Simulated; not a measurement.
## AlH3 (R-3c): Ru_Al, q = +1

Wanted: the geometry of Ru_Al at charge +1 in AlH3 (R-3c), and the states that it brings. We take a cell of 64 host atoms with 1 Al taken out and 1 Ru put in.

Main program and level: unnamed code; plane-wave PAW DFT, PBEsol and r2SCAN; relaxation and single points of a defect supercell at fixed charge in a uniform background.

## Step 1: Starting point

The cell holds 64 atoms: 15 Al, 48 H and 1 Ru. Cell: a = 9.317 Å, b = 9.317 Å, c = 9.317 Å, α = 55.6°, β = 55.6°, γ = 55.6°. It derives from AlH3 (space group R-3c). Nearest the centre at fractional (0.500, 0.500, 0.500): Ru58 at 0.00 Å, H56 at 1.72 Å, H23 at 1.72 Å, H28 at 1.72 Å, H43 at 1.72 Å, H13 at 1.72 Å, H38 at 1.72 Å, H27 at 3.09 Å. The cell carries charge +1.

The host's dielectric constants go in as inputs: (4.97, 4.97, 5.17) for the electrons alone, (11.61, 11.61, 14.44) with the ions, computed on the host (DFPT, PBEsol).

The cell's shortest repeat is 8.7 Å.

The run is spin-polarised, with the moment locked to 4 μB.

## Step 2: Relaxing the atoms, PBEsol

Each atom starts 0.08 Å or so off its site in a random direction: a symmetric start keeps its symmetry, and would miss off-centre moves and Jahn–Teller distortions. Forces are taken at the zone centre alone. The cell holds 1 electron fewer than the neutral one, with a uniform background that keeps it neutral on the whole. The moment is locked at 4 μB to get this spin state; other moments, where tried, are runs of their own.

The input, qp1_M4.relax/input.yaml:

```yaml
crystal:
  lattice:
    - [4.34545329, 2.50884866, 7.8504545]
    - [-4.34545329, 2.50884866, 7.8504545]
    - [0.0, -5.01769722, 7.85045453]
  atoms:
    - { symbol: Al, position: [0.25, 0.25, 0.25] }
    - { symbol: Al, position: [0.0, 0.0, 0.0] }
    - { symbol: H, position: [0.20120597, 0.375, 0.04879403] }
    - { symbol: H, position: [0.375, 0.04879403, 0.20120597] }
    - { symbol: H, position: [0.45120597, 0.29879403, 0.125] }
    - { symbol: H, position: [0.125, 0.45120597, 0.29879403] }
    - { symbol: H, position: [0.29879403, 0.125, 0.45120597] }
    - { symbol: H, position: [0.04879403, 0.20120597, 0.375] }
    - { symbol: Al, position: [0.25, 0.25, 0.75] }
    - { symbol: Al, position: [0.0, 0.0, 0.5] }
    - { symbol: H, position: [0.20120597, 0.375, 0.54879403] }
    - { symbol: H, position: [0.375, 0.04879403, 0.70120597] }
    - { symbol: H, position: [0.45120597, 0.29879403, 0.625] }
    - { symbol: H, position: [0.125, 0.45120597, 0.79879403] }
    - { symbol: H, position: [0.29879403, 0.125, 0.95120597] }
    - { symbol: H, position: [0.04879403, 0.20120597, 0.875] }
    - { symbol: Al, position: [0.25, 0.75, 0.25] }
    - { symbol: Al, position: [0.0, 0.5, 0.0] }
    - { symbol: H, position: [0.20120597, 0.875, 0.04879403] }
    - { symbol: H, position: [0.375, 0.54879403, 0.20120597] }
    - { symbol: H, position: [0.45120597, 0.79879403, 0.125] }
    - { symbol: H, position: [0.125, 0.95120597, 0.29879403] }
    - { symbol: H, position: [0.29879403, 0.625, 0.45120597] }
    - { symbol: H, position: [0.04879403, 0.70120597, 0.375] }
    - { symbol: Al, position: [0.25, 0.75, 0.75] }
    - { symbol: Al, position: [0.0, 0.5, 0.5] }
    - { symbol: H, position: [0.20120597, 0.875, 0.54879403] }
    - { symbol: H, position: [0.375, 0.54879403, 0.70120597] }
    - { symbol: H, position: [0.45120597, 0.79879403, 0.625] }
    - { symbol: H, position: [0.125, 0.95120597, 0.79879403] }
    - { symbol: H, position: [0.29879403, 0.625, 0.95120597] }
    - { symbol: H, position: [0.04879403, 0.70120597, 0.875] }
    - { symbol: Al, position: [0.75, 0.25, 0.25] }
    - { symbol: Al, position: [0.5, 0.0, 0.0] }
    - { symbol: H, position: [0.70120597, 0.375, 0.04879403] }
    - { symbol: H, position: [0.875, 0.04879403, 0.20120597] }
    - { symbol: H, position: [0.95120597, 0.29879403, 0.125] }
    - { symbol: H, position: [0.625, 0.45120597, 0.29879403] }
    - { symbol: H, position: [0.79879403, 0.125, 0.45120597] }
    - { symbol: H, position: [0.54879403, 0.20120597, 0.375] }
    - { symbol: Al, position: [0.75, 0.25, 0.75] }
    - { symbol: Al, position: [0.5, 0.0, 0.5] }
    - { symbol: H, position: [0.70120597, 0.375, 0.54879403] }
    - { symbol: H, position: [0.875, 0.04879403, 0.70120597] }
    - { symbol: H, position: [0.95120597, 0.29879403, 0.625] }
    - { symbol: H, position: [0.625, 0.45120597, 0.79879403] }
    - { symbol: H, position: [0.79879403, 0.125, 0.95120597] }
    - { symbol: H, position: [0.54879403, 0.20120597, 0.875] }
    - { symbol: Al, position: [0.75, 0.75, 0.25] }
    - { symbol: Al, position: [0.5, 0.5, 0.0] }
    - { symbol: H, position: [0.70120597, 0.875, 0.04879403] }
    - { symbol: H, position: [0.875, 0.54879403, 0.20120597] }
    - { symbol: H, position: [0.95120597, 0.79879403, 0.125] }
    - { symbol: H, position: [0.625, 0.95120597, 0.29879403] }
    - { symbol: H, position: [0.79879403, 0.625, 0.45120597] }
    - { symbol: H, position: [0.54879403, 0.70120597, 0.375] }
    - { symbol: Al, position: [0.75, 0.75, 0.75] }
    - { symbol: Ru, position: [0.5, 0.5, 0.5], spin: 4.0 }
    - { symbol: H, position: [0.70120597, 0.875, 0.54879403] }
    - { symbol: H, position: [0.875, 0.54879403, 0.70120597] }
    - { symbol: H, position: [0.95120597, 0.79879403, 0.625] }
    - { symbol: H, position: [0.625, 0.95120597, 0.79879403] }
    - { symbol: H, position: [0.79879403, 0.625, 0.95120597] }
    - { symbol: H, position: [0.54879403, 0.70120597, 0.875] }
  host:
    repeats: [2, 2, 2]
    atoms:
      - { symbol: Al, position: [0.5, 0.5, 0.5] }
      - { symbol: Al, position: [0.0, 0.0, 0.0] }
      # ... 6 more atoms of the perfect host
total_charge: 1
basis:
  ecutwfc: 420
  xc_grid: 2
hamiltonian:
  xc: pbesol
kpoints:
  mp_grid: { grid: [1, 1, 1] }
magnetization:
  spin_polarized: true
  initial_magnetization: 4
  spin_locking: { lock_magnetization: hard }
scf:
  occupations: { method: fixed }
  max_iter: 100
output:
  forces: true
  charged_corrections:
    epsilon: [4.97, 4.97, 5.17]
    static_epsilon: [11.61, 11.61, 14.44]
    defect_position: [0.5, 0.5, 0.5]
relax:
  f_tol: 0.01
  max_steps: 80
  random_displacement: { amplitude: 0.08, seed: 7916 }
checkpoint:
  write: "../qp1_M4.relax.run"
  compress: false
  write_wavefunctions: true
  write_every: 100000
```

Command:

```
> dft run input.yaml --threads 2 --pin off --max-ram 3768MiB --backend cpu --events-out ev --progress --plain --runs-dir out
```

Numbers of over 12 decimals in the logs are rounded to 6 here.

The program printed:

```text
[... repeated set-up lines and file paths are left out, and long positions are rounded to six places ...]
Engine: dft, aarch64-unknown-linux-gnu
Pseudopotentials: kind: paw
Pseudopotential: Al, paw, valence charge 3, recommended cutoff 420 eV (normal), Al.paw
Pseudopotential: H, paw, valence charge 1, recommended cutoff 420 eV (normal), H.paw
Pseudopotential: Ru, paw, valence charge 16, recommended cutoff 420 eV (normal), Ru.paw
Functional definition: PBEsol
  exchange = pbesol_x
  correlation = pbesol_c
Crystal: 64 atoms, lattice volume = 513.518 Å³
Basis set: ecut = 420 eV, 10017 PW (Γ), exchange–correlation on 128×128×128 points (8 copies of the dense FFT grid, shifted against one another)
Bands: 120, of which v1, the nominal top of the filled ones, is band 54 counted from 1 (53 counted from 0)
Symmetry: 1 space group operations
k-points: 1
Non-local potential: Al, projectors of the file, l = 0: 2, l = 1: 2, l = 2: 1
Non-local potential: H, projectors of the file, l = 0: 2, l = 1: 1
Non-local potential: Ru, projectors of the file, l = 0: 3, l = 1: 2, l = 2: 2, l = 3: 1
PAW form: soft (Blöchl's): semilocal exchange-correlation on the pseudo side does not see the compensation charge
PAW frozen core: Al, regenerated for the run's functional, and the local potential with it (the file was generated under x = pbe(κ = 0.804, μ = 0.219515), c = pbe(β = 0.066725))
PAW frozen core: Ru, regenerated for the run's functional, and the local potential with it (the file was generated under x = pbe(κ = 0.804, μ = 0.219515), c = pbe(β = 0.066725))
PAW one-centre angular grid: Al, 110 points (default); XC on 64 Gauss nodes
PAW one-centre angular grid: H, 110 points (default); XC on 64 Gauss nodes
PAW one-centre angular grid: Ru, 590 points (default); XC on 64 Gauss nodes
Initial density: superposition of atomic densities (chi_scale 0.1, normalization cell, long waves kept (reshape's long-wave potential 0.10 eV rms))
Starting moments: Σ|m| = 4 μB on 1 of 64 sites
Initial wavefunctions: pseudopotential atomic-orbital guess
Functional: x = pbesol(κ = 0.804, μ = 0.123457), c = pbesol(β = 0.046)
SCF iter   1: F=—  HF=-14450.258181 eV  |F-HF|=—  |Δ(HF+E_count)|=         —  Δρ=7.22e-2 (↑7.22e-2 ↓4.78e-2)  dr2=9.23e1  dr2_m=2.93e0  M=4.000 μB ∫|m|=4.178 μB  β_m=0.30  ethr=3.10e-3  ⟨swp⟩=5.0  Hψ=777  notcnv=0  defer=117
preconditioner: auto → Resta (q_TF=auto, 2.104 Å⁻¹)  ε∞=3.0  [insulator: Δε(μ)=1.010 eV  Ē_g=11.649 eV  n_scr=70 (ndim 8)  ℏωp=16.4 eV  f_vac=0.000  ε∞_Penn≈3.0]
spin=Collinear: Resta preconditioning applied to the charge; magnetization (m = ρ↑ − ρ↓) channel mixes plain (no charge-response kernel on spin).
SCF iter   2: F=—  HF=-14436.409746 eV  |F-HF|=—  |Δ(HF+E_count)|=    1.38e1  Δρ=4.90e-2 (↑3.12e-2 ↓4.90e-2)  dr2=3.29e1  dr2_m=2.74e0  M=4.000 μB ∫|m|=4.096 μB  β_m=0.29  ethr=3.10e-3  ⟨swp⟩=4.0  Hψ=455  notcnv=0  defer=125
SCF iter   3: F=—  HF=-14435.202825 eV  |F-HF|=—  |Δ(HF+E_count)|=    1.21e0  Δρ=3.23e-2 (↑3.23e-2 ↓2.78e-2)  dr2=2.47e1  dr2_m=5.20e-1  M=4.000 μB ∫|m|=4.223 μB  β_m=0.24  ethr=3.10e-3  ⟨swp⟩=3.0  Hψ=372  notcnv=0  defer=127
SCF iter   4: F=—  HF=-14433.121694 eV  |F-HF|=—  |Δ(HF+E_count)|=    2.08e0  Δρ=4.11e-2 (↑1.17e-2 ↓4.11e-2)  dr2=3.16e1  dr2_m=1.72e0  M=4.000 μB ∫|m|=4.100 μB  β_m=0.28  ethr=3.10e-3  ⟨swp⟩=2.5  Hψ=355  notcnv=0  defer=128
SCF iter   5: F=—  HF=-14431.732631 eV  |F-HF|=—  |Δ(HF+E_count)|=    1.39e0  Δρ=2.46e-2 (↑8.45e-3 ↓2.46e-2)  dr2=1.30e1  dr2_m=5.98e-1  M=4.000 μB ∫|m|=4.089 μB  β_m=0.26  ethr=3.10e-3  ⟨swp⟩=2.0  Hψ=260  notcnv=0  defer=122
SCF iter   6: F=—  HF=-14431.307916 eV  |F-HF|=—  |Δ(HF+E_count)|=   4.25e-1  Δρ=6.11e-3 (↑5.51e-3 ↓6.11e-3)  dr2=2.94e-1  dr2_m=7.81e-2  M=4.000 μB ∫|m|=4.069 μB  β_m=0.38  ethr=3.10e-3  ⟨swp⟩=2.0  Hψ=128  notcnv=0  defer=120
SCF iter   7: F=—  HF=-14431.335257 eV  |F-HF|=—  |Δ(HF+E_count)|=   2.73e-2  Δρ=7.50e-3 (↑3.59e-3 ↓7.50e-3)  dr2=1.22e0  dr2_m=5.14e-2  M=4.000 μB ∫|m|=4.101 μB  β_m=0.38  ethr=2.72e-4  ⟨swp⟩=2.0  Hψ=260  notcnv=0  defer=127
SCF iter   8: F=—  HF=-14431.311942 eV  |F-HF|=—  |Δ(HF+E_count)|=   2.33e-2  Δρ=4.10e-3 (↑4.10e-3 ↓3.87e-3)  dr2=6.49e-2  dr2_m=5.22e-2  M=4.000 μB ∫|m|=4.083 μB  β_m=0.34  ethr=2.72e-4  ⟨swp⟩=2.0  Hψ=151  notcnv=0  defer=124
SCF iter   9: F=—  HF=-14431.318425 eV  |F-HF|=—  |Δ(HF+E_count)|=   6.48e-3  Δρ=3.78e-3 (↑3.78e-3 ↓2.95e-3)  dr2=4.50e-2  dr2_m=3.95e-2  M=4.000 μB ∫|m|=4.086 μB  β_m=0.67  ethr=6.01e-5  ⟨swp⟩=2.0  Hψ=125  notcnv=0  defer=125
SCF iter  10: F=—  HF=-14431.326294 eV  |F-HF|=—  |Δ(HF+E_count)|=   7.87e-3  Δρ=2.68e-3 (↑2.68e-3 ↓2.66e-3)  dr2=3.23e-2  dr2_m=2.43e-2  M=4.000 μB ∫|m|=4.091 μB  β_m=0.73  ethr=4.17e-5  ⟨swp⟩=1.5  Hψ=124  notcnv=0  defer=121
SCF iter  11: F=—  HF=-14431.330564 eV  |F-HF|=—  |Δ(HF+E_count)|=   4.27e-3  Δρ=2.15e-3 (↑2.15e-3 ↓1.40e-3)  dr2=2.05e-2  dr2_m=1.05e-2  M=4.000 μB ∫|m|=4.095 μB  β_m=0.87  ethr=2.99e-5  ⟨swp⟩=2.0  Hψ=151  notcnv=0  defer=123
SCF iter  12: F=—  HF=-14431.332310 eV  |F-HF|=—  |Δ(HF+E_count)|=   1.75e-3  Δρ=1.41e-3 (↑1.41e-3 ↓5.57e-4)  dr2=2.01e-2  dr2_m=2.69e-3  M=4.000 μB ∫|m|=4.101 μB  β_m=0.73  ethr=1.90e-5  ⟨swp⟩=2.5  Hψ=265  notcnv=0  defer=127
SCF iter  13: F=—  HF=-14431.331899 eV  |F-HF|=—  |Δ(HF+E_count)|=   4.10e-4  Δρ=9.60e-4 (↑9.60e-4 ↓4.41e-4)  dr2=4.30e-3  dr2_m=1.68e-3  M=4.000 μB ∫|m|=4.103 μB  β_m=0.74  ethr=1.86e-5  ⟨swp⟩=1.5  Hψ=124  notcnv=0  defer=121
SCF iter  14: F=—  HF=-14431.332179 eV  |F-HF|=—  |Δ(HF+E_count)|=   2.80e-4  Δρ=3.51e-4 (↑3.51e-4 ↓7.69e-5)  dr2=1.03e-3  dr2_m=1.55e-4  M=4.000 μB ∫|m|=4.108 μB  β_m=0.75  ethr=3.98e-6  ⟨swp⟩=2.0  Hψ=212  notcnv=0  defer=123
SCF iter  15: F=—  HF=-14431.332423 eV  |F-HF|=—  |Δ(HF+E_count)|=   2.43e-4  Δρ=2.52e-4 (↑2.52e-4 ↓3.12e-5)  dr2=5.40e-4  dr2_m=7.93e-5  M=4.000 μB ∫|m|=4.108 μB  β_m=0.88  ethr=9.50e-7  ⟨swp⟩=1.0  Hψ=184  notcnv=0  defer=119
SCF iter  16: F=—  HF=-14431.332415 eV  |F-HF|=—  |Δ(HF+E_count)|=   7.16e-6  Δρ=1.73e-5 (↑1.69e-5 ↓1.73e-5)  dr2=4.34e-6  dr2_m=6.94e-7  M=4.000 μB ∫|m|=4.109 μB  β_m=0.91  ethr=5.00e-7  ⟨swp⟩=2.0  Hψ=167  notcnv=0  defer=120
SCF iter  17: F=-14431.332415 eV  HF=-14431.332416 eV  |F-HF|=1.49e-6  |Δ(HF+E_count)|=   6.33e-7  Δρ=1.07e-5 (↑4.04e-6 ↓1.07e-5)  dr2=1.78e-6  dr2_m=1.26e-7  M=4.000 μB ∫|m|=4.109 μB  ethr=2.31e-9  ⟨swp⟩=4.5  Hψ=551  notcnv=0
SCF 1 converged in 17 iterations: F = -14431.332415 eV  dr2 = 1.78e-6
  greatest PAW one-centre occupation: 1.000 electrons in one spin orbital (limit 2), on the Ru atom at site 57 (counted from 0), in its partial waves of l = 0
[...]
relax step  10: F+E_penalty+E_count = -14433.22771583 eV  Δ(F+E_penalty+E_count) = -5.643e-3 eV  max|allowed force component| = 3.680e-2 eV/Å  Δτ_max = 0.0274 Å  (6 SCF iters, dr2 threshold 7.06e-7 eV, accepted)
relax step  11: F+E_penalty+E_count = -14433.22933698 eV  Δ(F+E_penalty+E_count) = -1.621e-3 eV  max|allowed force component| = 5.342e-2 eV/Å  Δτ_max = 0.0203 Å  (6 SCF iters, dr2 threshold 4.24e-7 eV, accepted)
relax step  12: F+E_penalty+E_count = -14433.22997960 eV  Δ(F+E_penalty+E_count) = -6.426e-4 eV  max|allowed force component| = 1.538e-2 eV/Å  Δτ_max = 0.0113 Å  (5 SCF iters, dr2 threshold 1.72e-6 eV, accepted)
relax step  13: F+E_penalty+E_count = -14433.22849180 eV  Δ(F+E_penalty+E_count) = +1.488e-3 eV  max|allowed force component| = 4.672e-2 eV/Å  Δτ_max = 0.0400 Å  (7 SCF iters, rejected (line search))
SCF iter   1: F=—  HF=-14433.230344 eV  |F-HF|=—  |Δ(HF+E_count)|=         —  Δρ=7.33e-4 (↑7.33e-4 ↓6.01e-4)  dr2=3.71e-3  dr2_m=1.04e-3  M=4.000 μB ∫|m|=4.061 μB  β_m=0.30  ethr=2.95e-5  ⟨swp⟩=5.0  Hψ=434  notcnv=0  defer=128
SCF iter   2: F=—  HF=-14433.230083 eV  |F-HF|=—  |Δ(HF+E_count)|=   2.61e-4  Δρ=5.12e-4 (↑5.12e-4 ↓4.35e-4)  dr2=1.72e-3  dr2_m=5.41e-4  M=4.000 μB ∫|m|=4.061 μB  β_m=0.59  ethr=3.44e-6  ⟨swp⟩=1.5  Hψ=258  notcnv=0  defer=128
SCF iter   3: F=—  HF=-14433.230403 eV  |F-HF|=—  |Δ(HF+E_count)|=   3.20e-4  Δρ=3.95e-4 (↑2.68e-4 ↓3.95e-4)  dr2=4.43e-3  dr2_m=6.58e-5  M=4.000 μB ∫|m|=4.060 μB  β_m=0.43  ethr=1.59e-6  ⟨swp⟩=2.0  Hψ=233  notcnv=0  defer=124
SCF iter   4: F=—  HF=-14433.229940 eV  |F-HF|=—  |Δ(HF+E_count)|=   4.63e-4  Δρ=4.61e-5 (↑3.45e-5 ↓4.61e-5)  dr2=2.33e-5  dr2_m=2.66e-6  M=4.000 μB ∫|m|=4.060 μB  β_m=0.61  ethr=1.59e-6  ⟨swp⟩=2.0  Hψ=214  notcnv=0  defer=121
SCF iter   5: F=—  HF=-14433.230184 eV  |F-HF|=—  |Δ(HF+E_count)|=   2.44e-4  Δρ=9.27e-6 (↑9.27e-6 ↓6.12e-6)  dr2=8.19e-7  dr2_m=7.40e-8  M=4.000 μB ∫|m|=4.060 μB  β_m=0.62  ethr=2.16e-8  ⟨swp⟩=2.0  Hψ=228  notcnv=0  defer=118
iter 6 did not close the SCF: its close was put off for a magnetic moment that had not settled (scf_convergence_deferred on its scf_iter line)
SCF iter   6: F=-14433.230184 eV  HF=-14433.230184 eV  |F-HF|=3.95e-8  |Δ(HF+E_count)|=   1.81e-8  Δρ=2.90e-6 (↑2.90e-6 ↓2.49e-6)  dr2=7.41e-8  dr2_m=1.16e-8  M=4.000 μB ∫|m|=4.060 μB  β_m=0.73  ethr=9.26e-11  ⟨swp⟩=4.0  Hψ=538  notcnv=0
SCF iter   7: F=-14433.230184 eV  HF=-14433.230184 eV  |F-HF|=3.85e-9  |Δ(HF+E_count)|=   4.72e-8  Δρ=7.96e-7 (↑7.96e-7 ↓6.40e-7)  dr2=5.30e-9  dr2_m=9.73e-10  M=4.000 μB ∫|m|=4.060 μB  ethr=6.86e-11  ⟨swp⟩=2.0  Hψ=513  notcnv=0
SCF 14 converged in 7 iterations: F = -14433.230184 eV  dr2 = 5.30e-9
relax step  14: F+E_penalty+E_count = -14433.23018407 eV  Δ(F+E_penalty+E_count) = -2.045e-4 eV  max|allowed force component| = 6.258e-3 eV/Å  Δτ_max = 0.0143 Å  (7 SCF iters, accepted)
NSCF: frozen V_eff on 1 k-points
the band table was solved once a step of the walk had ended and its energy, with any forces and stress, was formed, with the checks that follow a solve (1575 applications of the Hamiltonian). They found nothing against the state; [...]
SCF converged after 7 iterations
Stability checked in part: among states of this total moment the steps that led to this state did not find it unstable. No probe was made; neither looks for a lower state of another moment (fixed_total_moment; see scf.lower_state_search)
Magnetization: 4.0000 μB (56.0000 up, 52.0000 down)
Absolute magnetization: 4.0622 μB (∫|ρ↑−ρ↓|, with the PAW one-centre terms)
Spin contamination: 0.0106 ħ² per cell (⟨S²⟩ above its minimum at these occupations)
Per-site moments (μB) at R_I (Å): [(0.00257902, 0.713456), (0.00334761, 0.708561), (0.00623145, 0.707714), [... 61 left out ...]
Free energy (F): -14433.230184 eV
Harris-Foulkes:  -14433.230184 eV  (|F-HF|=3.85e-9)
Internal energy: -14433.230184 eV  (E = F + TS)
E sigma→0 (E₀):  -14433.230184 eV
Fermi energy:    3.472513 (↑ 4.082190, ↓ 1.810660) eV
--- Per-component energies (eV) ---
  E_band       = -498.255882
  E_kinetic    = 1515.407221
  E_local      = -3986.778536  (includes V_loc(G=0)·N_el)
  E_nonlocal   = 557.277078
  E_hartree    = 1469.447616
  E_xc         = -1195.665033
  E_vxc        = -1218.141925  (∫ρ·V_xc dr)
  E_paw        = -10242.237422  (= ΣΔE_a)
  E_vpaw       = -304.856122  (= ΣTr[D̂ρ^β])
  E_aug_tail   = -0.059115  (compensation charges beyond the density's cutoff)
  E_ewald      = -2551.162375
  E_core_change = 0.540381  (= ΣΔE_core)
  E_smearing   = -0.000000  (= −TS)
  E_closure    = -0.000000  (closes the sum)
  E_deformation_potential = 10.989317  (in the stress; not in F)
  Σ components = -14433.230184   (vs F -14433.230184, Δ=0.00e0)
--- Forces (eV/Å), atoms counted from 1 ---
  atom   1  Al     0.00006252    -0.00169953    -0.00097049
  atom   2  Al     0.00117171    -0.00104522    -0.00063132
  [... 10 atoms left out ...]
  atom  13  H      0.00129870     0.00044616    -0.00169164
  [... 9 atoms left out ...]
  atom  23  H     -0.00265492     0.00053299    -0.00335432
  [... 3 atoms left out ...]
  atom  27  H      0.00182740    -0.00053145     0.00022893
  atom  28  H      0.00357725     0.00020606     0.00226452
  [... 9 atoms left out ...]
  atom  38  H     -0.00199690    -0.00416953     0.00227576
  [... 4 atoms left out ...]
  atom  43  H      0.00071420     0.00170749     0.00102323
  [... 4 atoms left out ...]
  atom  48  H      0.00142731    -0.00138881     0.00010513
  [... 3 atoms left out ...]
  atom  52  H     -0.00124368    -0.00063603     0.00050330
  [... 3 atoms left out ...]
  atom  56  H      0.00002447    -0.00106400     0.00234958
  [... 1 atom left out ...]
  atom  58  Ru     0.00475052     0.00566297    -0.00625764
  [... 6 atoms left out ...]
  max |Σ_I F_I| component: 3.40e-5 eV/Å
--- Charged-cell corrections in eV (Makov–Payne, q = +1.000 e, ε = [11.610, 11.610, 14.440]) ---
  F (periodic)     = -14433.230184  (uncorrected; the corrections below are reported, never added to it)
  E_corr1          = +0.207983  (monopole, q²α_M/2ε̄L, of the cell on which ε is isotropic)
  F Makov-Payne    = -14433.022201  (F + E_corr1; no measured alignment; for a localised charge, not one spread in a band: unchecked)
  no potential alignment in this run, which stands beside a crystal: run the host's input off dft write-host-input, and read the two finished runs by dft place-levels (neither reads a slab, a wire or a sheet, whose cell leaves a vacuum)
--- Band table (eV) ---
  k-point 0 ↑: bands = ["-70.5130", "-40.6378", "-40.6049", "-40.4893", [... 112 left out ...] "13.3757", "13.4921", "13.5210", "13.6239"]
  k-point 0 ↓: bands = ["-69.1288", "-39.3223", "-39.1278", "-38.9408", [... 112 left out ...] "13.4988", "13.5873", "13.6414", "13.7337"]
--- Relaxed structure (14 steps of the walk, 13 accepted, 0 SCFs on fresh bases) ---
  F+E_penalty+E_count = -14433.23018407 eV   max|allowed force component| = 6.258e-3 eV/Å
  atoms:
    - { symbol: Al, position: [0.254833, 0.251084, 0.247367] }
    - { symbol: Al, position: [4.864583506136808e-5, -0.000136, -0.013565] }
    [... 10 atoms left out ...]
    - { symbol: H, position: [0.475572, 0.282189, 0.602879] }
    [... 9 atoms left out ...]
    - { symbol: H, position: [0.297166, 0.632293, 0.431987] }
    [... 3 atoms left out ...]
    - { symbol: H, position: [0.225174, 0.823150, 0.549492] }
    - { symbol: H, position: [0.399653, 0.525589, 0.758994] }
    [... 9 atoms left out ...]
    - { symbol: H, position: [0.573600, 0.447038, 0.391730] }
    [... 4 atoms left out ...]
    - { symbol: H, position: [0.663115, 0.405759, 0.561790] }
    [... 4 atoms left out ...]
    - { symbol: H, position: [0.539533, 0.214730, 0.863163] }
    [... 3 atoms left out ...]
    - { symbol: H, position: [0.879340, 0.542406, 0.208442] }
    [... 3 atoms left out ...]
    - { symbol: H, position: [0.543016, 0.666135, 0.393327] }
    [... 1 atom left out ...]
    - { symbol: Ru, position: [0.424218, 0.502629, 0.573729] }
    [... 6 atoms left out ...]
```

Run time: 80 s. Hardware: 2 threads of Arm Neoverse V2, shared host; peak memory 0.75 GiB; 2.5 min of CPU time.

The steps of the relaxation:

```csv
step,energy less that of the first step (eV),largest force component (eV/Å)
1,0.0000,1.5359
2,-1.1523,0.6409
3,-1.4613,0.4211
4,-1.6407,0.3604
5,-1.7812,0.2664
6,-1.8311,0.1857
7,-1.8578,0.1134
8,-1.8768,0.0848
9,-1.8897,0.0475
10,-1.8953,0.0368
11,-1.8969,0.0534
12,-1.8976,0.0154
13,-1.8961,0.0467
14,-1.8978,0.0063
```

Relaxation step 13 was tried and not accepted.

The atoms that moved most (Å, from the sites as typed, ahead of the random displacement):

```csv
atom,dx,dy,dz,length
H38,-0.206,-0.606,0.292,0.703
Ru58,-0.342,-0.553,0.003,0.650
H28,0.207,-0.286,0.464,0.583
H27,0.328,-0.073,-0.215,0.399
H14,0.121,0.260,0.217,0.360
H43,-0.300,-0.083,0.043,0.315
H56,0.126,-0.194,-0.178,0.292
Al33,0.222,0.005,-0.144,0.264
```

The largest force component ends at 0.0063 eV/Å, within the tolerance of 0.01 eV/Å. The energy fell by 1.90 eV, counted from the randomly displaced start.

Neighbours of Ru58 at the end:

```csv
atom,distance (Å)
H38,1.610
H13,1.711
H23,1.718
H28,1.730
H56,1.811
H43,1.829
H14,2.135
H27,2.421
```

(Continued in part 2 of 2.)

[Logs are printed without paths, hosts, clocks, repeated set-up lines and the standing remarks that a program may print on its own settings, such as how far it seeks lower states.]

[Hosts, paths, dates, database ids (printed as entryN), source tags and the programs' standing remarks are cut or masked in the printed files.]

[A defect's name tells the site on which it was built; relaxed atoms can leave that site.]

[For some hosts the program warned that the k-mesh of the response run may be too coarse for force constants and the static dielectric constant; such warnings are not shown here.]
